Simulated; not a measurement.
# CoSi: parallel and opposed starts

Aim: find out whether CoSi carries moments, and which collinear order costs least.

Method: PBEsol; plane-wave spin-polarised DFT, collinear, default PAW files, self-consistent single point.

The database entry behind the starting cell differs from later determinations by our own check (0.1 to 0.3 % short, probably kX units), so it need not match the best structure at ambient conditions.

**1. The starting structure**

The structure is cubic, space group P2_13 (No. 198). Conventional cell: a = 4.438 Å, b = 4.438 Å, c = 4.438 Å, α = 90.00°, β = 90.00°, γ = 90.00°. Nearest to Co lie 7 Si at 2.28 to 2.47 Å. Nearest to Si lie 7 Co at 2.28 to 2.47 Å. Farther neighbours are not listed.

**2. Start 1: ferro ++++**

The density is converged from the given moments; the state reached depends on that start.

All moments start parallel, the simplest order.

Input file input.yaml:

```yaml
crystal:
  lattice:
    - [4.438, 0.0, 0.0]
    - [0.0, 4.438, 0.0]
    - [0.0, 0.0, 4.438]
  atoms:
    - { symbol: Co, position: [0.14, 0.14, 0.14], spin: 2.0 }
    - { symbol: Co, position: [0.36, 0.86, 0.64], spin: 2.0 }
    - { symbol: Co, position: [0.64, 0.36, 0.86], spin: 2.0 }
    - { symbol: Co, position: [0.86, 0.64, 0.36], spin: 2.0 }
    - { symbol: Si, position: [0.843, 0.843, 0.843] }
    - { symbol: Si, position: [0.657, 0.157, 0.343] }
    - { symbol: Si, position: [0.343, 0.657, 0.157] }
    - { symbol: Si, position: [0.157, 0.343, 0.657] }
magnetization:
  spin_polarized: true
kpoints:
  mp_grid: { grid: [8, 8, 8] }
hamiltonian:
  xc: pbesol
scf:
  occupations: { method: fermi_dirac, width: 0.05 }
  lower_state_search: "off"
checkpoint:
  write: ground.run
  compress: false
  write_wavefunctions: false
  write_every: 100000
```

Run with:

```sh
> dft run input.yaml --threads 8 --pin off --max-ram 15360MiB --backend cpu --events-out ev --progress --plain --runs-dir out
```

Numbers of over 12 decimals in the logs are rounded to 6 here.

The program printed:

```text
Engine: dft, aarch64-unknown-linux-gnu
Pseudopotentials: kind: paw
Pseudopotential: Co, paw, valence charge 17, recommended cutoff 420 eV (normal), Co.paw
Pseudopotential: Si, paw, valence charge 4, recommended cutoff 420 eV (normal), Si.paw
Functional definition: PBEsol
  exchange = pbesol_x
  correlation = pbesol_c
Crystal: 8 atoms, lattice volume = 87.410 Å³
Basis set: ecut = 420 eV, 1743 PW (Γ)
Bands: 56, of which v1, the nominal top of the filled ones, is band 42 counted from 1 (41 counted from 0)
Symmetry: 12 space group operations
Space group: P213 (ITA 198), of the structure as read, at distance tolerance 4.4e-5 Å
Magnetic group: BNS 198.9 (UNI 1511), of the structure as read, at distance tolerance 4.4e-5 Å
k-points: 45 of 512 (time reversal used)
Non-local potential: Co, projectors of the file, l = 0: 3, l = 1: 2, l = 2: 3, l = 3: 1
Non-local potential: Si, projectors of the file, l = 0: 2, l = 1: 2, l = 2: 2
PAW form: soft (Blöchl's): semilocal exchange-correlation on the pseudo side does not see the compensation charge
PAW frozen core: Co, regenerated for the run's functional, and the local potential with it (the file was generated under x = pbe(κ = 0.804, μ = 0.219515), c = pbe(β = 0.066725))
PAW frozen core: Si, regenerated for the run's functional, and the local potential with it (the file was generated under x = pbe(κ = 0.804, μ = 0.219515), c = pbe(β = 0.066725))
PAW one-centre angular grid: Co, 590 points (default); XC on 64 Gauss nodes
PAW one-centre angular grid: Si, 110 points (default); XC on 64 Gauss nodes
Initial density: superposition of atomic densities (chi_scale 0.1, normalization cell)
Starting moments: Σ|m| = 8 μB on 4 of 8 sites
Initial wavefunctions: pseudopotential atomic-orbital guess
Functional: x = pbesol(κ = 0.804, μ = 0.123457), c = pbesol(β = 0.046)
SCF iter   1: F=—  HF=-22863.079534 eV  |F-HF|=—  |Δ(HF+E_count)|=         —  Δρ=1.39e-1 (↑8.86e-2 ↓1.39e-1)  dr2=6.22e0  dr2_m=9.89e0  M=2.143 μB ∫|m|=3.325 μB  β_m=0.30  ethr=3.10e-3  ⟨swp⟩=6.8  Hψ=19830  notcnv=0  defer=12
preconditioner: auto → Kerker (q_TF=auto, 2.710 Å⁻¹)  [metal: Δε(μ)=0.014 eV  Ē_g=8.464 eV  σ=0.050 eV  W_gap=0.07  n_scr=26 (ndim 8)  ℏωp=28.6 eV  f_vac=0.000  D(μ)=5.64/eV (n_scr^D=56)]
spin=Collinear: Kerker preconditioning applied to the charge; magnetization (m = ρ↑ − ρ↓) channel mixes plain (no charge-response kernel on spin).
SCF iter   2: F=—  HF=-22863.114181 eV  |F-HF|=—  |Δ(HF+E_count)|=   3.46e-2  Δρ=9.49e-2 (↑9.49e-2 ↓7.82e-2)  dr2=1.71e0  dr2_m=5.66e0  M=2.004 μB ∫|m|=3.099 μB  β_m=0.30  ethr=3.10e-3  ⟨swp⟩=2.4  Hψ=7699  notcnv=0  defer=499
SCF iter   3: F=—  HF=-22863.182695 eV  |F-HF|=—  |Δ(HF+E_count)|=   6.85e-2  Δρ=7.46e-2 (↑7.06e-2 ↓7.46e-2)  dr2=1.19e0  dr2_m=4.06e0  M=1.597 μB ∫|m|=2.657 μB  β_m=0.30  ethr=2.03e-3  ⟨swp⟩=2.2  Hψ=5533  notcnv=0  defer=499
SCF iter   4: F=—  HF=-22863.041031 eV  |F-HF|=—  |Δ(HF+E_count)|=   1.42e-1  Δρ=6.07e-2 (↑6.07e-2 ↓5.12e-2)  dr2=9.96e-2  dr2_m=2.50e0  M=1.439 μB ∫|m|=2.420 μB  β_m=0.30  ethr=1.41e-3  ⟨swp⟩=2.4  Hψ=7713  notcnv=0  defer=499
SCF iter   5: F=—  HF=-22863.209983 eV  |F-HF|=—  |Δ(HF+E_count)|=   1.69e-1  Δρ=5.13e-2 (↑5.13e-2 ↓5.08e-2)  dr2=7.12e-3  dr2_m=2.08e0  M=1.044 μB ∫|m|=1.998 μB  β_m=0.30  ethr=1.19e-4  ⟨swp⟩=2.2  Hψ=7270  notcnv=0  defer=478
SCF iter   6: F=—  HF=-22863.344283 eV  |F-HF|=—  |Δ(HF+E_count)|=   1.34e-1  Δρ=4.50e-2 (↑4.50e-2 ↓4.21e-2)  dr2=7.90e-3  dr2_m=1.52e0  M=0.826 μB ∫|m|=1.698 μB  β_m=0.30  ethr=8.48e-6  ⟨swp⟩=2.0  Hψ=9107  notcnv=0  defer=478
SCF iter   7: F=—  HF=-22863.439037 eV  |F-HF|=—  |Δ(HF+E_count)|=   9.48e-2  Δρ=3.77e-2 (↑3.75e-2 ↓3.77e-2)  dr2=1.59e-4  dr2_m=1.13e0  M=0.634 μB ∫|m|=1.418 μB  β_m=0.30  ethr=8.48e-6  ⟨swp⟩=2.0  Hψ=6691  notcnv=0  defer=478
SCF iter   8: F=—  HF=-22863.510027 eV  |F-HF|=—  |Δ(HF+E_count)|=   7.10e-2  Δρ=3.32e-2 (↑3.19e-2 ↓3.32e-2)  dr2=1.65e-3  dr2_m=8.48e-1  M=0.471 μB ∫|m|=1.171 μB  β_m=0.30  ethr=1.89e-7  ⟨swp⟩=3.0  Hψ=9911  notcnv=0  defer=478
SCF iter   9: F=—  HF=-22863.563123 eV  |F-HF|=—  |Δ(HF+E_count)|=   5.31e-2  Δρ=2.85e-2 (↑2.72e-2 ↓2.85e-2)  dr2=1.69e-3  dr2_m=6.22e-1  M=0.346 μB ∫|m|=0.964 μB  β_m=0.30  ethr=1.89e-7  ⟨swp⟩=3.0  Hψ=9714  notcnv=0  defer=478
SCF iter  10: F=—  HF=-22863.601125 eV  |F-HF|=—  |Δ(HF+E_count)|=   3.80e-2  Δρ=2.38e-2 (↑2.38e-2 ↓2.28e-2)  dr2=6.54e-4  dr2_m=4.34e-1  M=0.266 μB ∫|m|=0.799 μB  β_m=0.30  ethr=1.89e-7  ⟨swp⟩=2.8  Hψ=9497  notcnv=0  defer=478
[...]
spin-set hold released at iteration 10 (site moments contracting): the magnetisation degrees of freedom join the quasi-Newton model from the next iteration; the mixer history was flushed
SCF iter  11: F=—  HF=-22863.628029 eV  |F-HF|=—  |Δ(HF+E_count)|=   2.69e-2  Δρ=1.94e-2 (↑1.94e-2 ↓1.91e-2)  dr2=6.17e-5  dr2_m=2.97e-1  M=0.212 μB ∫|m|=0.666 μB  β_m=0.46  ethr=1.89e-7  ⟨swp⟩=2.8  Hψ=9088  notcnv=0  defer=478
SCF iter  12: F=—  HF=-22863.682273 eV  |F-HF|=—  |Δ(HF+E_count)|=   5.42e-2  Δρ=7.32e-3 (↑7.32e-3 ↓3.58e-3)  dr2=7.83e-3  dr2_m=2.37e-2  M=0.061 μB ∫|m|=0.216 μB  β_m=0.48  ethr=7.34e-8  ⟨swp⟩=3.6  Hψ=12998  notcnv=0  defer=500
SCF iter  13: F=—  HF=-22863.686372 eV  |F-HF|=—  |Δ(HF+E_count)|=   4.10e-3  Δρ=9.61e-4 (↑9.61e-4 ↓8.02e-4)  dr2=7.37e-4  dr2_m=3.37e-4  M=0.000 μB ∫|m|=0.031 μB  β_m=0.51  ethr=7.34e-8  ⟨swp⟩=2.8  Hψ=10795  notcnv=0  defer=505
SCF iter  14: F=—  HF=-22863.686641 eV  |F-HF|=—  |Δ(HF+E_count)|=   2.69e-4  Δρ=4.73e-4 (↑3.17e-4 ↓4.73e-4)  dr2=4.82e-5  dr2_m=1.11e-4  M=0.003 μB ∫|m|=0.027 μB  β_m=0.75  ethr=7.34e-8  ⟨swp⟩=2.0  Hψ=8366  notcnv=0  defer=505
SCF iter  15: F=—  HF=-22863.686831 eV  |F-HF|=—  |Δ(HF+E_count)|=   1.90e-4  Δρ=9.68e-5 (↑6.65e-5 ↓9.68e-5)  dr2=1.60e-5  dr2_m=3.26e-7  M=0.000 μB ∫|m|=0.001 μB  β_m=0.76  ethr=5.73e-8  ⟨swp⟩=2.0  Hψ=6931  notcnv=0  defer=505
SCF iter  16: F=—  HF=-22863.686829 eV  |F-HF|=—  |Δ(HF+E_count)|=   1.54e-6  Δρ=1.78e-5 (↑1.78e-5 ↓1.49e-5)  dr2=4.58e-7  dr2_m=1.45e-8  M=-0.000 μB ∫|m|=0.000 μB  β_m=0.88  ethr=1.91e-8  ⟨swp⟩=2.1  Hψ=5782  notcnv=0  defer=505
SCF iter  17: F=—  HF=-22863.686829 eV  |F-HF|=—  |Δ(HF+E_count)|=   1.31e-7  Δρ=1.79e-5 (↑1.79e-5 ↓1.39e-5)  dr2=5.53e-7  dr2_m=4.81e-9  M=0.000 μB ∫|m|=0.000 μB  β_m=0.94  ethr=5.45e-10  ⟨swp⟩=1.9  Hψ=6351  notcnv=0  defer=505
iter 18 did not close the SCF: its close was put off for a magnetic moment that had not settled (scf_convergence_deferred on its scf_iter line)
SCF iter  18: F=-22863.686829 eV  HF=-22863.686829 eV  |F-HF|=6.04e-10  |Δ(HF+E_count)|=   5.38e-8  Δρ=1.03e-6 (↑1.03e-6 ↓7.11e-7)  dr2=6.30e-10  dr2_m=2.45e-10  M=0.000 μB ∫|m|=0.000 μB  β_m=0.89  ethr=1.19e-10  ⟨swp⟩=1.3  Hψ=11070  notcnv=0
SCF iter  19: F=-22863.686829 eV  HF=-22863.686829 eV  |F-HF|=2.47e-10  |Δ(HF+E_count)|=  1.60e-10  Δρ=4.83e-7 (↑4.44e-7 ↓4.83e-7)  dr2=4.11e-10  dr2_m=8.36e-12  M=-0.000 μB ∫|m|=0.000 μB  ethr=1.00e-12  ⟨swp⟩=1.0  Hψ=13722  notcnv=0
WARN: the starting moments were not kept: the SCF closed with an absolute magnetisation of 3.9e-6 μB, where they sum to 8 μB in size (4 sites). That is at most 0.1 of that sum. Measured as dr2_m measures the in/out step, that magnetisation stands 8.5e-13 eV from none, at or under the dr2_threshold of 1.0e-7 eV: it is no larger than a step whose dr2_m would equal this threshold. The system may hold no moment; this SCF [...]
SCF 1 converged in 19 iterations: F = -22863.686829 eV  dr2 = 4.11e-10
  greatest PAW one-centre occupation: 1.001 electrons in one spin orbital (limit 2), on the Co atom at site 2 (counted from 0), in its partial waves of l = 1
SCF converged after 19 iterations
Magnetization: -0.0000 μB (42.0000 up, 42.0000 down)
Absolute magnetization: 0.0000 μB (∫|ρ↑−ρ↓|, with the PAW one-centre terms)
Spin contamination: 0.0000 ħ² per cell (⟨S²⟩ above its minimum at these occupations)
Per-site moments (μB) at R_I (Å): [(1.094135865143609e-7, 0.941734), (1.0941358655374274e-7, 0.941734), (1.0941358680099357e-7, 0.941734), (1.0941358678247635e-7, 0.941734), (-1.7179062781150069e-7, 0.941734), (-1.7179062757596504e-7, 0.941734), (-1.717906278515912e-7, 0.941734), (-1.7179062788533753e-7, 0.941734)]
Free energy (F): -22863.686829 eV
Harris-Foulkes:  -22863.686829 eV  (|F-HF|=2.47e-10)
Internal energy: -22863.672571 eV  (E = F + TS)
E sigma→0 (E₀):  -22863.679700 eV
Entropy (-TS):   -0.014259 eV (-1.782 meV/atom)
Fermi energy:    16.525181 eV
--- Per-component energies (eV) ---
  E_band       = -957.523243
  E_kinetic    = 2010.120955
  E_local      = -14255.778902  (includes V_loc(G=0)·N_el)
  E_nonlocal   = 1929.208831
  E_hartree    = 6177.473277
  E_xc         = -862.903672
  E_vxc        = -1023.006985  (∫ρ·V_xc dr)
  E_paw        = -7933.520481  (= ΣΔE_a)
  E_vpaw       = -1973.010895  (= ΣTr[D̂ρ^β])
  E_aug_tail   = 0.000304  (compensation charges beyond the density's cutoff)
  E_ewald      = -9929.152802
  E_core_change = 0.879920  (= ΣΔE_core)
  E_smearing   = -0.014259  (= −TS)
  E_closure    = 0.000000  (closes the sum)
  Σ components = -22863.686829   (vs F -22863.686829, Δ=0.00e0)
```

The job ended after 9.6 s (8 threads of Arm Neoverse V2, shared host; peak memory 0.65 GiB; 69 s of CPU time).

Reading the cycles: dr2 is the Hartree energy of the density residual (eV), the measure of convergence; HF is the Harris–Foulkes estimate of the energy, which meets the free energy F at convergence.

The site moment vanishes on all atoms.

The run ends non-magnetic by the rule used here (no moment over 0.15 μB; the largest is 0.000).

**3. Run 2 (antiferro ++−−)**

Now an order with opposed moments, at the same cutoff and smearing.

Changes to input.yaml since step 2:

```diff
@@ -8,4 +8,4 @@
     - { symbol: Co, position: [0.36, 0.86, 0.64], spin: 2.0 }
-    - { symbol: Co, position: [0.64, 0.36, 0.86], spin: 2.0 }
-    - { symbol: Co, position: [0.86, 0.64, 0.36], spin: 2.0 }
+    - { symbol: Co, position: [0.64, 0.36, 0.86], spin: -2.0 }
+    - { symbol: Co, position: [0.86, 0.64, 0.36], spin: -2.0 }
     - { symbol: Si, position: [0.843, 0.843, 0.843] }
```

The program printed:

```text
[...]
Crystal: 8 atoms, lattice volume = 87.410 Å³
Basis set: ecut = 420 eV, 1743 PW (Γ)
Bands: 56, of which v1, the nominal top of the filled ones, is band 42 counted from 1 (41 counted from 0)
Symmetry: 2 space group operations
[...]
k-points: 170 of 512 (time reversal used)
[...]
Starting moments: Σ|m| = 8 μB on 4 of 8 sites
Starting magnetic order: altermagnet, d-wave, planar spin-momentum locking; spin-degenerate planes through Γ normal to [0 1 0], [1 0 0] of the run's lattice
[...]
SCF iter   1: F=—  HF=-22863.474491 eV  |F-HF|=—  |Δ(HF+E_count)|=         —  Δρ=1.06e-1 (↑1.06e-1 ↓1.06e-1)  dr2=6.11e0  dr2_m=8.10e0  M=-0.000 μB ∫|m|=3.542 μB  β_m=0.30  ethr=3.10e-3  ⟨swp⟩=6.0  Hψ=73190  notcnv=0  defer=80
[...]
SCF iter  21: F=-22863.686829 eV  HF=-22863.686829 eV  |F-HF|=3.31e-10  |Δ(HF+E_count)|=  4.00e-10  Δρ=4.02e-7 (↑4.02e-7 ↓3.76e-7)  dr2=3.92e-10  dr2_m=7.03e-12  M=-0.000 μB ∫|m|=0.000 μB  ethr=6.63e-12  ⟨swp⟩=1.0  Hψ=42441  notcnv=0
[...]
SCF 1 converged in 21 iterations: F = -22863.686829 eV  dr2 = 3.92e-10
[...]
SCF converged after 21 iterations
Magnetization: -0.0000 μB (42.0000 up, 42.0000 down)
Absolute magnetization: 0.0000 μB (∫|ρ↑−ρ↓|, with the PAW one-centre terms)
[...]
Per-site moments (μB) at R_I (Å): [(-3.138153053733213e-7, 0.941734), (-3.1381530541126393e-7, 0.941734), (-2.727002558585919e-10, 0.941734), (-2.727005037246849e-10, 0.941734), (1.5238304283974864e-7, 0.941734), (1.523830428667803e-7, 0.941734), (-9.481587215968616e-8, 0.941734), (-9.481587230385154e-8, 0.941734)]
Free energy (F): -22863.686829 eV
[...]
Internal energy: -22863.672571 eV  (E = F + TS)
E sigma→0 (E₀):  -22863.679700 eV
Entropy (-TS):   -0.014259 eV (-1.782 meV/atom)
Fermi energy:    16.525187 eV
[...]
```

Wall time 37 s (8 threads); peak memory 1.3 GiB; 4.7 min of CPU time.

The site moment vanishes on all atoms.

The run ends non-magnetic by the rule used here (no moment over 0.15 μB; the largest is 0.000).

**4. Order 3, typed as antiferro q=(0,0,1/2) +−+−+−+−**

Wavevectors q are in fractions of the reciprocal vectors of the first cell as typed.

The cell is doubled to 16 atoms to hold this order.

Input file input.yaml:

```yaml
crystal:
  lattice:
    - [4.438, 0.0, 0.0]
    - [0.0, 4.438, 0.0]
    - [0.0, 0.0, 8.876]
  atoms:
    - { symbol: Co, position: [0.14, 0.14, 0.07], spin: 2.0 }
    - { symbol: Co, position: [0.14, 0.14, 0.57], spin: -2.0 }
    - { symbol: Co, position: [0.36, 0.86, 0.32], spin: 2.0 }
    - { symbol: Co, position: [0.36, 0.86, 0.82], spin: -2.0 }
    - { symbol: Co, position: [0.64, 0.36, 0.43], spin: 2.0 }
    - { symbol: Co, position: [0.64, 0.36, 0.93], spin: -2.0 }
    - { symbol: Co, position: [0.86, 0.64, 0.18], spin: 2.0 }
    - { symbol: Co, position: [0.86, 0.64, 0.68], spin: -2.0 }
    - { symbol: Si, position: [0.843, 0.843, 0.4215] }
    - { symbol: Si, position: [0.843, 0.843, 0.9215] }
    - { symbol: Si, position: [0.657, 0.157, 0.1715] }
    - { symbol: Si, position: [0.657, 0.157, 0.6715] }
    - { symbol: Si, position: [0.343, 0.657, 0.0785] }
    - { symbol: Si, position: [0.343, 0.657, 0.5785] }
    - { symbol: Si, position: [0.157, 0.343, 0.3285] }
    - { symbol: Si, position: [0.157, 0.343, 0.8285] }
magnetization:
  spin_polarized: true
kpoints:
  mp_grid: { grid: [8, 8, 4] }
hamiltonian:
  xc: pbesol
scf:
  occupations: { method: fermi_dirac, width: 0.05 }
  lower_state_search: "off"
checkpoint:
  write: ground.run
  compress: false
  write_wavefunctions: false
  write_every: 100000
```

The program printed:

```text
[...]
Crystal: 16 atoms, lattice volume = 174.820 Å³
Basis set: ecut = 420 eV, 3429 PW (Γ)
Bands: 111, of which v1, the nominal top of the filled ones, is band 84 counted from 1 (83 counted from 0)
[... 1 set-up line as in the run before ...]
[...]
k-points: 90 of 256 (time reversal used)
[...]
Starting moments: Σ|m| = 16 μB on 8 of 16 sites
[...]
Free energy (F): -45727.373659 eV
[...]
Internal energy: -45727.345141 eV  (E = F + TS)
E sigma→0 (E₀):  -45727.359400 eV
Entropy (-TS):   -0.028517 eV (-1.782 meV/atom)
Fermi energy:    16.525184 eV
[...]
[key lines of the parts left out:]
SCF converged after 23 iterations
Magnetization: 0.0000 μB (84.0000 up, 84.0000 down)
```

The job ended after 55 s (8 threads; peak memory 2.3 GiB).

The site moment vanishes on all atoms.

The run ends non-magnetic by the rule used here (no moment over 0.15 μB; the largest is 0.000).

**5. Order 4, typed as antiferro q=(0,0,1/2) +−+−−+−+**

A self-consistent run from these starting moments shows which magnetic state they lead to.

This order needs a doubled cell of 16 atoms.

Changes to input.yaml since step 4:

```diff
@@ -10,6 +10,6 @@
     - { symbol: Co, position: [0.36, 0.86, 0.82], spin: -2.0 }
-    - { symbol: Co, position: [0.64, 0.36, 0.43], spin: 2.0 }
-    - { symbol: Co, position: [0.64, 0.36, 0.93], spin: -2.0 }
-    - { symbol: Co, position: [0.86, 0.64, 0.18], spin: 2.0 }
-    - { symbol: Co, position: [0.86, 0.64, 0.68], spin: -2.0 }
+    - { symbol: Co, position: [0.64, 0.36, 0.43], spin: -2.0 }
+    - { symbol: Co, position: [0.64, 0.36, 0.93], spin: 2.0 }
+    - { symbol: Co, position: [0.86, 0.64, 0.18], spin: -2.0 }
+    - { symbol: Co, position: [0.86, 0.64, 0.68], spin: 2.0 }
     - { symbol: Si, position: [0.843, 0.843, 0.4215] }
```

The program printed:

```text
[...]
Crystal: 16 atoms, lattice volume = 174.820 Å³
Basis set: ecut = 420 eV, 3429 PW (Γ)
Bands: 111, of which v1, the nominal top of the filled ones, is band 84 counted from 1 (83 counted from 0)
[... 1 set-up line as in the run before ...]
[...]
k-points: 90 of 256 (time reversal used)
[...]
Starting moments: Σ|m| = 16 μB on 8 of 16 sites
[...]
Free energy (F): -45727.373659 eV
[...]
Internal energy: -45727.345141 eV  (E = F + TS)
E sigma→0 (E₀):  -45727.359400 eV
Entropy (-TS):   -0.028517 eV (-1.782 meV/atom)
Fermi energy:    16.525183 eV
[...]
[key lines of the parts left out:]
SCF converged after 22 iterations
Magnetization: 0.0000 μB (84.0000 up, 84.0000 down)
```

It took 50 s on 8 threads; peak memory 2.3 GiB; 6.5 min of CPU time.

The run ends non-magnetic by the rule used here (no moment over 0.15 μB; the largest is 0.000).

**6. Outcome**

| Quantity | Value |
| --- | --- |
| lowest state found | non-magnetic |
| starts that kept a moment | 0 of 4 |

In words: None of the 4 starts keeps a moment, so these runs find no magnetism at this level; orders in larger cells may still exist. The runs' energies spread over under 0.001 meV an atom.

To bear in mind: Only free energies at a smearing of 0.05 eV are compared; with states at the Fermi level the differences shift at zero width. Only 1 distinct end states were reached, which is no proof of the ground state: further patterns and wavevectors are not in the ranking. The cell is a database entry; whether it is the phase that this substance takes at low temperature was not checked, so the results belong to this structure alone. The program's own search for lower states was off in the run that this rests on.

[Logs and program files are shortened in this print: banners, set-up blocks, solver, clock and traceback lines can be left out without a mark of their own.]

[Logs are printed without paths, hosts, clocks, repeated set-up lines and the standing remarks that a program may print on its own settings, such as how far it seeks lower states.]

[Hosts, paths, dates, database ids (printed as entryN), source tags and the programs' standing remarks are cut or masked in the printed files.]

[Where a cell is said to come from a database of computed structures, the database is the Materials Project.]
